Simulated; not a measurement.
# Charge state 0 of V_Ga in GaN (F-43m), part 2 of 2

Aim: the structure, spin and electronic states of V_Ga in GaN (F-43m) with charge 0. The model is a cell of 54 host atoms with 1 Ga taken out.

Plane-wave PAW DFT, r2SCAN and HSE06; relaxation and single points of a defect supercell.

So far. Step 3 (Single point on the relaxed structure): Under r2SCAN at the first k-point of a 2×2×2 shifted mesh, the highest filled state is spin up, spread over 35 of 53 atoms, and the lowest empty one, 1.12 eV above it, is spin down, spread over 3 of 53 atoms.

## Step 3: Single point on the relaxed structure (continued)

Level of this step: plane-wave PAW DFT, r2SCAN; single point of a supercell; PAW set soft_1.

Isotropic hyperfine couplings from the contact spin densities (Fermi contact term with core polarisation, no dipolar part), the largest:

```
atom  isotope  distance from the centre (Å)  contact spin density (e/Å³)  A (MHz)
Ga17     69Ga                          3.18                       -0.732    -38.9
Ga29     69Ga                          3.18                       -0.732    -38.9
Ga33     69Ga                          3.18                       -0.731    -38.9
 Ga5     69Ga                          3.19                       -0.702    -37.3
Ga46     69Ga                          3.18                       -0.701    -37.3
Ga50     69Ga                          3.18                       -0.701    -37.3
Ga25     69Ga                          3.18                       -0.701    -37.3
Ga21     69Ga                          3.18                       -0.701    -37.3
Ga13     69Ga                          3.19                       -0.701    -37.3
Ga31     69Ga                          3.18                       -0.677    -36.0
```

## Step 4: Single point, HSE06

Exact exchange opens the gap and lessens the self-interaction that spreads bound carriers; this run is a single point, since a relaxation would cost many times more. This run also reports how far each state near the gap is spread, and the spin density at the nuclei.

Input file q0_M3.hybm/input.yaml:

```yaml
crystal:
  checkpoint: "../q0_M3.relax.run"
  host: checkpoint
basis:
  ecutwfc: 420
  xc_grid: 2
hamiltonian:
  xc: hse06
  pseudopotentials: { kind: paw, paw: { folder: soft_1 } }
kpoints:
  mp_grid: { grid: [2, 2, 2], shift: [0.5, 0.5, 0.5] }
magnetization:
  spin_polarized: true
  initial_magnetization: 3
  spin_locking: { lock_magnetization: hard }
scf:
  occupations: { method: fermi_dirac, width: 0.01 }
  max_iter: 60
output:
  forces: true
  charged_corrections:
    epsilon: 6.0
    static_epsilon: 10.56
    defect_position: [0.333333, 0.666667, 0.666667]
  eigenvalues: true
  eigenstates: { localisation: true }
  efg: {}
checkpoint:
  write: "../q0_M3.hybm.run"
  compress: false
  write_wavefunctions: false
  write_every: 100000
```

On the command line:

```
> dft run input.yaml --threads 32 --pin off --max-ram 84787MiB --backend cuda --events-out ev --progress --plain --runs-dir out --max-vram 78GiB
```

Numbers of over 12 decimals in the logs are rounded to 6 here.

What it wrote:

```text
[...]
Crystal: 53 atoms, lattice volume = 614.353 Å³
Basis set: ecut = 420 eV, 12039 PW (Γ), exchange–correlation on 128×128×128 points (8 copies of the dense FFT grid, shifted against one another)
Bands: 291, of which v1, the nominal top of the filled ones, is band 237 counted from 1 (236 counted from 0)
Symmetry: 1 space group operations
[...]
k-points: 4 of 8 (time reversal used)
[...]
Starting moments: Σ|m| = 3 μB on 4 of 53 sites
[...]
SCF iter   2: F=—  HF=-108744.375782 eV  |Δ(HF+E_count)|=    1.62e1  Δρ=2.87e-2 (↑2.70e-2 ↓2.87e-2)  dr2=9.16e0  dr2_m=2.64e-1  M=3.000 μB ∫|m|=3.237 μB  Hψ=5658
[...]
SCF iter  13: F=-108743.346602 eV  HF=-108743.346601 eV  |Δ(HF+E_count)|=   1.73e-7  Δρ=1.55e-5 (↑1.53e-5 ↓1.55e-5)  dr2=8.68e-7  dr2_m=9.46e-7  M=3.000 μB ∫|m|=3.289 μB  Hψ=4437
[...]
hybrid SCF converged: 2 outer / 19 inner (+13 warm-up), last move |dexx| = 3.46e-5 eV, tail = 7.03e-7 eV
Magnetization: 3.0000 μB (238.0000 up, 235.0000 down)
Absolute magnetization: 3.5126 μB (∫|ρ↑−ρ↓|, with the PAW one-centre terms)
[...]
Per-site moments (μB) at R_I (Å): [(6.869124258985684e-5, 0.803486), (0.000146067, 0.803516), (7.543084909222115e-5, 0.803513), [... 6 left out ...]
Free energy (F): -108755.349949 eV
[...]
Internal energy: -108755.349949 eV  (E = F + TS)
E sigma→0 (E₀):  -108755.349949 eV
Fermi energy:    9.453051 (↑ 10.246001, ↓ 9.453051) eV
[...]
--- Forces (eV/Å), atoms counted from 1 ---
  atom   1  Ga     0.01416580     0.00250327     0.00301991
  atom   2  N      0.01042085    -0.00493988     0.00024066
  [... 4 atoms left out ...]
  [... 47 more lines of this table ...]
  max |Σ_I F_I| component: 1.07e-4 eV/Å
[...]
--- Band table (eV; the first three rows and the last of 8) ---
[...]
```

Elapsed: 38 s, on 1 × NVIDIA GB200 with 32 threads of Arm Neoverse V2, shared host; peak memory 4 GiB.

Under HSE06 at a 2×2×2 shifted mesh the largest force component on this structure is 0.11 eV/Å, so it isn't at rest in these settings.

Under HSE06 at the first k-point of a 2×2×2 shifted mesh, the highest filled state is spin down, spread over 7 of 53 atoms, and the lowest empty one, 1.69 eV above it, is spin down, spread over 3 of 53 atoms.

The largest moments in the atoms' spheres: N18 0.53, N30 0.53, N34 0.53, N35 0.45, N24 0.06, N53 0.06 μB.

Isotropic hyperfine couplings from the contact spin densities (Fermi contact term with core polarisation, no dipolar part), the largest:

```
atom  isotope  distance from the centre (Å)  contact spin density (e/Å³)  A (MHz)
Ga29     69Ga                          3.18                       -0.714    -38.0
Ga17     69Ga                          3.18                       -0.714    -38.0
Ga33     69Ga                          3.18                       -0.714    -37.9
 Ga5     69Ga                          3.19                       -0.662    -35.2
Ga46     69Ga                          3.18                       -0.662    -35.2
```

From the caveats of place-levels on the HSE06 run of this state at a 2×2×2 shifted mesh, each cut to its opening words:

- charge 0 (3 μB): it set out from the moments of a save, which an earlier run chose
- charge 0 (3 μB): flagged: stability check not made

## Step 5: Results

| Quantity | Value |
| --- | --- |
| charge | 0 |
| total moment | 3.00 μB, locked in the input |
| energy gained in the first finished relaxation of this state as set up | 2.04 eV, from the randomly displaced start |
| largest displacement from the ideal sites (r2SCAN) | 0.20 Å |
| atoms nearest to the centre (r2SCAN) | N 2.13, N 2.14, N 2.14, N 2.15, Ga 3.17, Ga 3.18, Ga 3.18, Ga 3.18, Ga 3.18, Ga 3.18, Ga 3.18, Ga 3.18, Ga 3.18, Ga 3.18 Å |
| highest filled state at the first k-point (r2SCAN, 2×2×2 shifted mesh) | spin up, spread over 35 of 53 atoms |
| lowest empty state at the first k-point (r2SCAN, 2×2×2 shifted mesh) | 1.12 eV above it, spin down, spread over 3 of 53 atoms |
| largest moment in an atom's sphere (r2SCAN, 2×2×2 shifted mesh) | 0.51 μB on N18, 2.2 Å from the centre; 2 others come within a tenth of that |
| largest contact hyperfine coupling (r2SCAN, 2×2×2 shifted mesh) | -39 MHz (69Ga, Ga17) |
| highest filled state at the first k-point (HSE06, 2×2×2 shifted mesh) | spin down, spread over 7 of 53 atoms |
| lowest empty state at the first k-point (HSE06, 2×2×2 shifted mesh) | 1.69 eV above it, spin down, spread over 3 of 53 atoms |
| largest moment in an atom's sphere (HSE06, 2×2×2 shifted mesh) | 0.53 μB on N18, 2.2 Å from the centre; 2 others come within a tenth of that |
| largest contact hyperfine coupling (HSE06, 2×2×2 shifted mesh) | -38 MHz (69Ga, Ga29) |

**Reading.** At charge 0 the cell relaxes by 2.04 eV from its start (a figure that depends in part on that start) in its first finished relaxation; after the last one (r2SCAN) atoms stand up to 0.20 Å from the ideal sites; at the first k-point (r2SCAN, 2×2×2 shifted mesh) the highest filled state is spread over 35 of 53 atoms and the lowest empty one lies 1.12 eV above it. place-levels (HSE06) holds charge 0 at 3 μB (lowest) and 1 μB (0.09 eV over the lowest), and puts (+1/0) at 0.54 eV and (0/−1) at 1.55 eV above the valence top, with a gap of 3.00 eV. The energy fell by 2.039 eV from the randomly displaced start; against the sites as typed, N30 ends farthest off, by 0.20 Å, once the mean shift is taken out. Limits (r2SCAN results): r2SCAN makes the gap too small and tends to spread out bound carriers.

[Logs are printed without paths, hosts, clocks, repeated set-up lines and the standing remarks that a program may print on its own settings, such as how far it seeks lower states.]

[Hosts, paths, dates, database ids (printed as entryN), source tags and the programs' standing remarks are cut or masked in the printed files.]

[A defect's name tells the site on which it was built; relaxed atoms can leave that site.]

[For some hosts the program warned that the k-mesh of the response run may be too coarse for force constants and the static dielectric constant; such warnings are not shown here.]
